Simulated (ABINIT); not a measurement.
Planning a run of ABINIT 10.8.3 on SnS2 (Berndtite-2T). The input:

```
acell 3*1.0 Angstrom
rprim 
  3.639000000016 -0.000000000004 0.000000000000
  -1.819500000005 3.151466444388 0.000000000000
  0.000000000000 0.000000000000 5.868000000000
ntypat 2
znucl 50 16
natom 3
typat 1 2 2
xred 
  0.000000000000 0.000000000000 0.000000000000
  0.333333333333 0.666666666667 0.250000000000
  0.666666666667 0.333333333333 0.750000000000
pp_dirpath "pseudos"
pseudos "Sn.upf, S.upf"
ecut 38
iscf -2
irdden 1
kptopt 0
nkpt 75
kpt 
  0.00000000 0.00000000 0.00000000
  0.06250000 0.00000000 0.00000000
  0.12500000 0.00000000 0.00000000
  0.18750000 0.00000000 0.00000000
  0.25000000 0.00000000 0.00000000
  0.31250000 0.00000000 0.00000000
  0.37500000 0.00000000 0.00000000
  0.43750000 0.00000000 0.00000000
  0.50000000 0.00000000 0.00000000
  0.47916667 0.04166667 0.00000000
  0.45833333 0.08333333 0.00000000
  0.43750000 0.12500000 0.00000000
  0.41666666 0.16666666 0.00000000
  0.39583333 0.20833333 0.00000000
  0.37500000 0.25000000 0.00000000
  0.35416666 0.29166666 0.00000000
  0.33333333 0.33333333 0.00000000
  0.29166666 0.29166666 0.00000000
  0.25000000 0.25000000 0.00000000
  0.20833333 0.20833333 0.00000000
  0.16666666 0.16666666 0.00000000
  0.12500000 0.12500000 0.00000000
  0.08333333 0.08333333 0.00000000
  0.04166667 0.04166667 0.00000000
  0.00000000 0.00000000 0.00000000
  0.00000000 0.00000000 0.06250000
  0.00000000 0.00000000 0.12500000
  0.00000000 0.00000000 0.18750000
  0.00000000 0.00000000 0.25000000
  0.00000000 0.00000000 0.31250000
  0.00000000 0.00000000 0.37500000
  0.00000000 0.00000000 0.43750000
  0.00000000 0.00000000 0.50000000
  0.06250000 0.00000000 0.50000000
  0.12500000 0.00000000 0.50000000
  0.18750000 0.00000000 0.50000000
  0.25000000 0.00000000 0.50000000
  0.31250000 0.00000000 0.50000000
  0.37500000 0.00000000 0.50000000
  0.43750000 0.00000000 0.50000000
  0.50000000 0.00000000 0.50000000
  0.47916667 0.04166667 0.50000000
  0.45833333 0.08333333 0.50000000
  0.43750000 0.12500000 0.50000000
  0.41666666 0.16666666 0.50000000
  0.39583333 0.20833333 0.50000000
  0.37500000 0.25000000 0.50000000
  0.35416666 0.29166666 0.50000000
  0.33333333 0.33333333 0.50000000
  0.29166666 0.29166666 0.50000000
  0.25000000 0.25000000 0.50000000
  0.20833333 0.20833333 0.50000000
  0.16666666 0.16666666 0.50000000
  0.12500000 0.12500000 0.50000000
  0.08333333 0.08333333 0.50000000
  0.04166667 0.04166667 0.50000000
  0.00000000 0.00000000 0.50000000
  0.50000000 0.00000000 0.50000000
  0.50000000 0.00000000 0.43750000
  0.50000000 0.00000000 0.37500000
  0.50000000 0.00000000 0.31250000
  0.50000000 0.00000000 0.25000000
  0.50000000 0.00000000 0.18750000
  0.50000000 0.00000000 0.12500000
  0.50000000 0.00000000 0.06250000
  0.50000000 0.00000000 0.00000000
  0.33333333 0.33333333 0.50000000
  0.33333333 0.33333333 0.43750000
  0.33333333 0.33333333 0.37500000
  0.33333333 0.33333333 0.31250000
  0.33333333 0.33333333 0.25000000
  0.33333333 0.33333333 0.18750000
  0.33333333 0.33333333 0.12500000
  0.33333333 0.33333333 0.06250000
  0.33333333 0.33333333 0.00000000
istwfk *1
nband 27
nbdbuf 5
tolwfr 1e-07
nstep 50
prtwf 0
prtvol 0
indata_prefix "in"
outdata_prefix "out"
tmpdata_prefix "tmp"
```

The database entry behind the starting cell differs from later determinations by our own check (c about 0.5 % short), so it need not match the best structure at ambient conditions.

```sh
OMP_NUM_THREADS=1 mpirun -n 4 abinit run.abi > log
```

Estimate wall time and host memory on 4 MPI ranks of Arm Neoverse V1, shared host.

It took 41 s; on shared hardware allow 20 s to 82 s. Peak host memory was 0.42 GiB.

[Paths, hosts, dates, memory and timing lines, banners, echoed tables and standing remarks are left out of the program output.]

[Logs are printed without paths, hosts, clocks, repeated set-up lines and the standing remarks that a program may print on its own settings, such as how far it seeks lower states.]

[Runs of the session that timed out or met a known fault of the program may be left out.]

[Hosts, paths, dates, database ids (printed as entryN), source tags and the programs' standing remarks are cut or masked in the printed files.]

[G0W0 gaps are taken among the corrected bands and points alone; a level outside them can change the order at an edge.]

[Where the unnamed code stands beside ABINIT at settings called matched, ABINIT's density can come from a denser mesh and the files from another edition; pairs whose starting gaps differed by over 0.03 eV were left out, so agreement reads better than it is.]
